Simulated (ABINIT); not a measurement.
# A GW chain in ABINIT: PbS (Cmcm), part 3 of 3

Wanted: ground state, empty states, screening and self-energy for PbS (Cmcm).

ABINIT 10.8.3; LDA and many-body steps on it, plane waves. Known limits of the many-body steps: not at the basis limit; exchange with frozen shells missing; no spin-orbit coupling; coarse k mesh.

So far. Step 3 (Bands along the symmetry lines): The gap is 0.966 eV, −0.106 eV from the run before at this level. Step 4 (Empty states on the mesh, 2×2×2 mesh, 78 bands): On this mesh the gap is 1.146 eV. The earlier step found 1.073 eV, so this mesh misses an edge.

## 5. Screening, 2×2×2 mesh, 72 bands, screening to 98 eV

The RPA dielectric matrix is built and inverted for each q.

This step: RPA screening on LDA, plane waves, norm-conserving pseudopotentials.

run.abi

```
acell 3*1.0 Angstrom
rprim 
  2.079952695000 -5.991296865000 0.000000000000
  2.079952695000 5.991296865000 0.000000000000
  0.000000000000 0.000000000000 4.279320940000
ntypat 2
znucl 82 16
natom 4
typat 1 1 2 2
xred 
  0.869436650000 0.130563350000 0.750000000000
  0.130563350000 0.869436650000 0.250000000000
  0.645202910000 0.354797090000 0.750000000000
  0.354797090000 0.645202910000 0.250000000000
pp_dirpath "pseudos"
pseudos "Pb.upf, S.upf"
ecut 24
ngkpt 2 2 2
nshiftk 1
shiftk 0 0 0
kptopt 1
chksymbreak 0
istwfk *1
occopt 1
irdwfk 1
optdriver 3
nband 72
ecuteps 3.6
inclvkb 2
awtr 1
symchi 1
indata_prefix "in"
outdata_prefix "out"
tmpdata_prefix "tmp"
```

The run is started by

```
> OMP_NUM_THREADS=1 mpirun -n 4 abinit run.abi > log
```

Numbers of over 12 decimals in the logs are rounded to 6 here.

What it wrote:

```text
.Version 10.8.3 of ABINIT. v10.8.2 released Aug 2026.

 Symmetries : space group Cm c m (# 63); Bravais oC (1-face-center ortho.)
[... echo of the input left out ...]
== DATASET  1 ==================================================================
-   mpi_nproc: 4, omp_nthreads: 1 (-1 if OMP is not activated)

--- !DatasetInfo
iteration_state: {dtset: 1, }
dimensions: {natom: 4, nkpt: 6, mband: 72, nsppol: 1, nspinor: 1, nspden: 1, mpw: 4076, }
cutoff_energies: {ecut:  24.0, pawecutdg:  -1.0, }
electrons: {nelect:   4.00000000E+01, charge:   0.00000000E+00, occopt:   1.00000000E+00, tsmear:   1.00000000E-02, }

 SCREENING: Calculation of the susceptibility and dielectric matrices

 Based on a program developped by R.W. Godby, V. Olevano, G. Onida, and L. Reining.
 Incorporated in ABINIT by V. Olevano, G.-M. Rignanese, and M. Torrent.
.Using double precision arithmetic ; gwpc =  8

[... cell and pseudopotentials left out ...]
--------------------------------------------------------------------------------

 ==== K-mesh for the wavefunctions ====
 Number of points in the irreducible wedge :     6
[... list of points left out ...]
 Together with  8 symmetry operations and time-reversal symmetry
 yields     8 points in the full Brillouin Zone.

 ==== Q-mesh for the screening function ====
 Number of points in the irreducible wedge :     6
[... list of points left out ...]
 Together with  8 symmetry operations and time-reversal symmetry
 yields     8 points in the full Brillouin Zone.

 setmesh: FFT mesh size selected  =    27x   27x   30
          total number of points  =        21870

 vcoul_init : cutoff-mode = AUXILIARY_FUNCTION
 q-points for optical limit:   1
     1)      0.000010    0.000020    0.000030

- screening: taking advantage of time-reversal symmetry
- Maximum band index for partially occupied states nbvw = 20
- Remaining bands to be divided among processors   nbcw = 52
- Number of bands treated by each node ~13

 Number of electrons calculated from density =   40.0000; Expected =   40.0000
 average of density, n =  0.055576
 r_s =    1.6256
 omega_plasma =   22.7404 [eV]

 calculating chi0 at frequencies [eV] :
  1    0.000000E+00    0.000000E+00
  2    0.000000E+00    2.274038E+01

--------------------------------------------------------------------------------
  q-point number  1        q = ( 0.000000, 0.000000, 0.000000) [r.l.u.]
--------------------------------------------------------------------------------
[... chi0 elements left out ...]
 For q-point:  0.000010 0.000020 0.000030
  dielectric constant =  24.1758
  dielectric constant without local fields =  27.3022

  Average fulfillment of the sum rule on Im[epsilon] for q-point    1 :     52.42  [%]
[... wings left out ...]
  q-point number  2        q = ( 0.500000, 0.000000, 0.000000) [r.l.u.]
--------------------------------------------------------------------------------
[... chi0 elements left out ...]
  Average fulfillment of the sum rule on Im[epsilon] for q-point    2 :     60.59  [%]

 [... 4 further q-points ...]
```

The job ended after 11 s (4 MPI ranks of Arm Neoverse V1, shared host; peak memory 0.64 GiB; 41 s of CPU time).

This step gave:

* ε∞ with local fields, on this mesh, along the program's q direction: 24.18
* the same without local fields: 27.30
* plasma frequency: 22.74 eV
* plane waves in the screening matrix: 237

Local fields lower ε∞ by 11 %. On a Γ-centred mesh this coarse the value itself is usually too large, while a short band sum pulls it down.

## 6. Self-energy, 2×2×2 mesh, 72 bands, screening to 98 eV

The self-energy is evaluated for the states that the input lists, and the levels follow from it, in one-shot runs by the linearised quasiparticle equation.

This step: G0W0 on LDA, plane waves, norm-conserving pseudopotentials.

run.abi: that of step 5 with these lines changed.

```diff
@@ -25,8 +25,19 @@
 irdwfk 1
-optdriver 3
+optdriver 4
 nband 72
+gwcalctyp 0
+ecutsigx 24
+symsigma 1
+nkptgw 3
+kptgw 
+  0.0000000000 0.0000000000 0.5000000000
+  0.5000000000 0.5000000000 0.0000000000
+  0.0000000000 0.0000000000 0.0000000000
+bdgw 
+  19 22
+  19 22
+  19 22
 ecuteps 3.6
-inclvkb 2
-awtr 1
-symchi 1
+irdscr 1
+ppmodel 1
 indata_prefix "in"
```

What it wrote:

```text
.Version 10.8.3 of ABINIT. v10.8.2 released Aug 2026.

 Symmetries : space group Cm c m (# 63); Bravais oC (1-face-center ortho.)
[... echo of the input left out ...]
== DATASET  1 ==================================================================
-   mpi_nproc: 4, omp_nthreads: 1 (-1 if OMP is not activated)

--- !DatasetInfo
iteration_state: {dtset: 1, }
dimensions: {natom: 4, nkpt: 6, mband: 72, nsppol: 1, nspinor: 1, nspden: 1, mpw: 4076, }
cutoff_energies: {ecut:  24.0, pawecutdg:  -1.0, }
electrons: {nelect:   4.00000000E+01, charge:   0.00000000E+00, occopt:   1.00000000E+00, tsmear:   1.00000000E-02, }

 SIGMA: Calculation of the GW corrections

 Based on a program developped by R.W. Godby, V. Olevano, G. Onida, and L. Reining.
 Incorporated in ABINIT by V. Olevano, G.-M. Rignanese, and M. Torrent.
.Using double precision arithmetic ; gwpc =  8

[... cell and pseudopotentials left out ...]
--------------------------------------------------------------------------------

 ==== K-mesh for the wavefunctions ====
 Number of points in the irreducible wedge :     6
[... list of points left out ...]
 Together with  8 symmetry operations and time-reversal symmetry
 yields     8 points in the full Brillouin Zone.

 ==== Q-mesh for screening function ====
 Number of points in the irreducible wedge :     6
[... list of points left out ...]
 Together with  8 symmetry operations and time-reversal symmetry
 yields     8 points in the full Brillouin Zone.

 vcoul_init : cutoff-mode = AUXILIARY_FUNCTION
 q-points for optical limit:   1
     1)      0.000010    0.000020    0.000030
 setmesh: FFT mesh size selected  =    36x   36x   36
          total number of points  =        46656

 Number of electrons calculated from density =   40.0000; Expected =   40.0000
 average of density, n =  0.055576
 r_s =    1.6256
 omega_plasma =   22.7404 [eV]

 === KS Band Gaps ===
  >>>> For spin  1
   Minimum direct gap =   1.4783 [eV], located at k-point      :   0.5000  0.5000  0.0000
   Fundamental gap    =   1.1460 [eV], Top of valence bands at :   0.0000  0.0000  0.5000
                                       Bottom of conduction at :   0.5000  0.5000  0.0000
 SIGMA fundamental parameters:
 PLASMON POLE MODEL  1
 number of plane-waves for SigmaX                 4025
 number of plane-waves for SigmaC and W            237
 number of plane-waves for wavefunctions          4025
 number of bands                                    72
 number of independent spin polarizations            1
 number of spinorial components                      1
 number of k-points in IBZ                           6
 number of q-points in IBZ                           6
 number of symmetry operations                       8
 number of k-points in BZ                            8
 number of q-points in BZ                            8
 number of frequencies for dSigma/dE                 9
 frequency step for dSigma/dE [eV]                0.25
 number of omega for Sigma on real axis              0
 max omega for Sigma on real axis  [eV]           0.00
 zcut for avoiding poles [eV]                     0.10

 EPSILON^-1 parameters (SCR file):
 dimension of the eps^-1 matrix on file            237
 dimension of the eps^-1 matrix used               237
 number of plane-waves for wavefunctions          4025
 number of bands                                    72
 number of q-points in IBZ                           6
 number of frequencies                               2
 number of real frequencies                          1
 number of imag frequencies                          1

 matrix elements of self-energy operator (all in [eV])

 Perturbative Calculation

--- !SelfEnergy_ee
iteration_state: {dtset: 1, }
kpoint     : [   0.000,    0.000,    0.500, ]
spin       : 1
KS_gap     :    1.823
QP_gap     :    2.104
Delta_QP_KS:    0.281
data: !SigmaeeData |
     Band     E0 <VxcDFT>   SigX SigC(E0)      Z dSigC/dE  Sig(E)    E-E0       E
       19   3.330 -13.056 -14.739   2.071   0.779  -0.283 -12.753   0.303   3.633
       20   3.330 -13.056 -14.739   2.071   0.779  -0.283 -12.753   0.303   3.633
       21   5.153 -10.507  -7.030  -2.753   0.807  -0.239  -9.922   0.584   5.737
       22   5.153 -10.507  -7.030  -2.753   0.807  -0.239  -9.922   0.584   5.737

--- !SelfEnergy_ee
iteration_state: {dtset: 1, }
kpoint     : [   0.500,    0.500,    0.000, ]
spin       : 1
KS_gap     :    1.478
QP_gap     :    1.724
Delta_QP_KS:    0.246
data: !SigmaeeData |
     Band     E0 <VxcDFT>   SigX SigC(E0)      Z dSigC/dE  Sig(E)    E-E0       E
       19   2.177 -12.571 -15.337   2.970   0.764  -0.308 -12.415   0.156   2.333
       20   2.998 -12.728 -14.650   2.225   0.777  -0.288 -12.492   0.236   3.234
       21   4.476 -10.200  -7.052  -2.556   0.814  -0.229  -9.718   0.482   4.958
       22   7.804 -11.232  -7.236  -3.197   0.798  -0.253 -10.594   0.638   8.442

--- !SelfEnergy_ee
iteration_state: {dtset: 1, }
kpoint     : [   0.000,    0.000,    0.000, ]
spin       : 1
KS_gap     :    5.022
QP_gap     :    5.645
Delta_QP_KS:    0.623
data: !SigmaeeData |
     Band     E0 <VxcDFT>   SigX SigC(E0)      Z dSigC/dE  Sig(E)    E-E0       E
       19   2.006 -12.480 -15.198   2.939   0.763  -0.310 -12.311   0.168   2.174
       20   2.988 -12.795 -14.874   2.316   0.775  -0.290 -12.612   0.183   3.171
       21   8.010 -11.388  -7.032  -3.335   0.790  -0.266 -10.582   0.806   8.816
       22   8.073  -9.245  -4.417  -3.699   0.811  -0.232  -8.329   0.917   8.989

== END DATASET(S) ==============================================================
================================================================================

 -outvars: echo values of variables after computation  --------
           etotal      0.0000000000E+00
            nband          72
             nkpt           6
          spgroup          63
 [... the other variables as echoed above ...]

 Calculation completed.
```

The job ended after 6.4 s (4 MPI ranks; peak memory 0.58 GiB).

Numbers from this step:

```
G0W0 gap on the points computed              : 1.325 eV
starting gap on the mesh                     : 1.146 eV
k of the valence top                         : 0, 0, 0.5
k of the conduction bottom                   : 0.5, 0.5, 0
Z at the valence top                         : 0.779
Z at the conduction bottom                   : 0.814
least direct G0W0 gap on the computed points : 1.724 eV
```

The gap on the mesh goes from 1.15 eV to 1.33 eV, a correction of +0.18 eV. The start differs from the 1.07 eV found before because the two sample other k points.

Limits: finite bands, cutoff and mesh; exchange with frozen shells missing; no spin-orbit coupling; coarse k mesh. v1 is the top filled band, c1 the lowest empty one. The levels before and after the correction (eV, zero at the valence-band top of each column):

```
           conduction bottom  valence top
Kohn-Sham               1.15         0.00
     G0W0               1.32         0.00
```

```
                     level  energy (eV)
Kohn-Sham  (0 0 0.5) v2-v1        0.000
Kohn-Sham  (0 0 0.5) c1-c2        1.823
Kohn-Sham   (0.5 0.5 0) v2       -1.153
Kohn-Sham   (0.5 0.5 0) v1       -0.332
Kohn-Sham   (0.5 0.5 0) c1        1.146
Kohn-Sham   (0.5 0.5 0) c2        4.474
     G0W0  (0 0 0.5) v2-v1        0.000
     G0W0  (0 0 0.5) c1-c2        2.104
     G0W0   (0.5 0.5 0) v2       -1.300
     G0W0   (0.5 0.5 0) v1       -0.399
     G0W0   (0.5 0.5 0) c1        1.325
     G0W0   (0.5 0.5 0) c2        4.809
```

## 7. Where the time went

Times are wall times on 4 MPI ranks of Arm Neoverse V1, shared host, good to a factor of about two.

```
                          step   time  share  memory (GiB)
                  ground state   68 s   42 %           0.4
bands along the symmetry lines   53 s   33 %          0.42
      empty states on the mesh   24 s   15 %          0.29
                     screening   11 s    7 %          0.64
                   self-energy  6.4 s    4 %          0.58
```

## 8. Outcome

```json
{
  "LDA gap": "0.97 eV, indirect",
  "G0W0 gap on the mesh": "1.33 eV",
  "G0W0 gap over the zone (rigid shift)": "1.15 eV",
  "GW settings": "2×2×2 mesh, 72 bands, screening to 98 eV, Godby-Needs plasmon pole",
  "known limits": "not at the basis limit; exchange with frozen shells missing; no spin-orbit coupling; coarse k mesh"
}
```

**Reading.** G0W0 moves the gap on the mesh from 1.15 eV to 1.33 eV (+0.18 eV), with Z of 0.78 and 0.81 at the edges. The mesh misses the band edges by 0.18 eV in all; a rigid shift gives 1.15 eV for the zone. Local fields lower the RPA ε∞ on this mesh from 27.30 to 24.18; a Γ-centred mesh this coarse tends to raise both, most where the direct gap is narrow, while a short band sum lowers them. Only 3 of the mesh's irreducible points were corrected, so a valley elsewhere could overtake. Bands and cutoff are finite, so the gap is not at the basis limit. The miss can reach some tenths of an eV and take either sign; the mesh is an error of its own. In the G0W0 run levels were corrected at 3 k points alone, so a gap called «on the mesh» is the least over those, and an edge elsewhere would be missed. A denser mesh or path gives a starting gap of 0.97 eV: the GW mesh misses a band edge, so its gaps are not the fundamental one. The 2×2×2 mesh is coarse for this cell, which bears on the long-range parts of exchange and screening. Where an edge is built on 6p states of lead, bismuth or thallium, scalar-relativistic gaps usually stand too wide, by a few tenths to over one eV. The norm-conserving file of at least one element keeps a d shell over frozen s and p shells of the same row. Exchange with those shells is missing from the self-energy, an error of 0.3 to 0.9 eV in cases checked, whose sign depends on which edge lies on those atoms. The many-body steps are scalar-relativistic: spin-orbit coupling is not in them.

[Paths, hosts, dates, memory and timing lines, banners, echoed tables and standing remarks are left out of the program output.]

[Logs are printed without paths, hosts, clocks, repeated set-up lines and the standing remarks that a program may print on its own settings, such as how far it seeks lower states.]

[Runs of the session that timed out or met a known fault of the program may be left out.]

[Hosts, paths, dates, database ids (printed as entryN), source tags and the programs' standing remarks are cut or masked in the printed files.]

[G0W0 gaps are taken among the corrected bands and points alone; a level outside them can change the order at an edge.]

[Where the unnamed code stands beside ABINIT at settings called matched, ABINIT's density can come from a denser mesh and the files from another edition; pairs whose starting gaps differed by over 0.03 eV were left out, so agreement reads better than it is.]
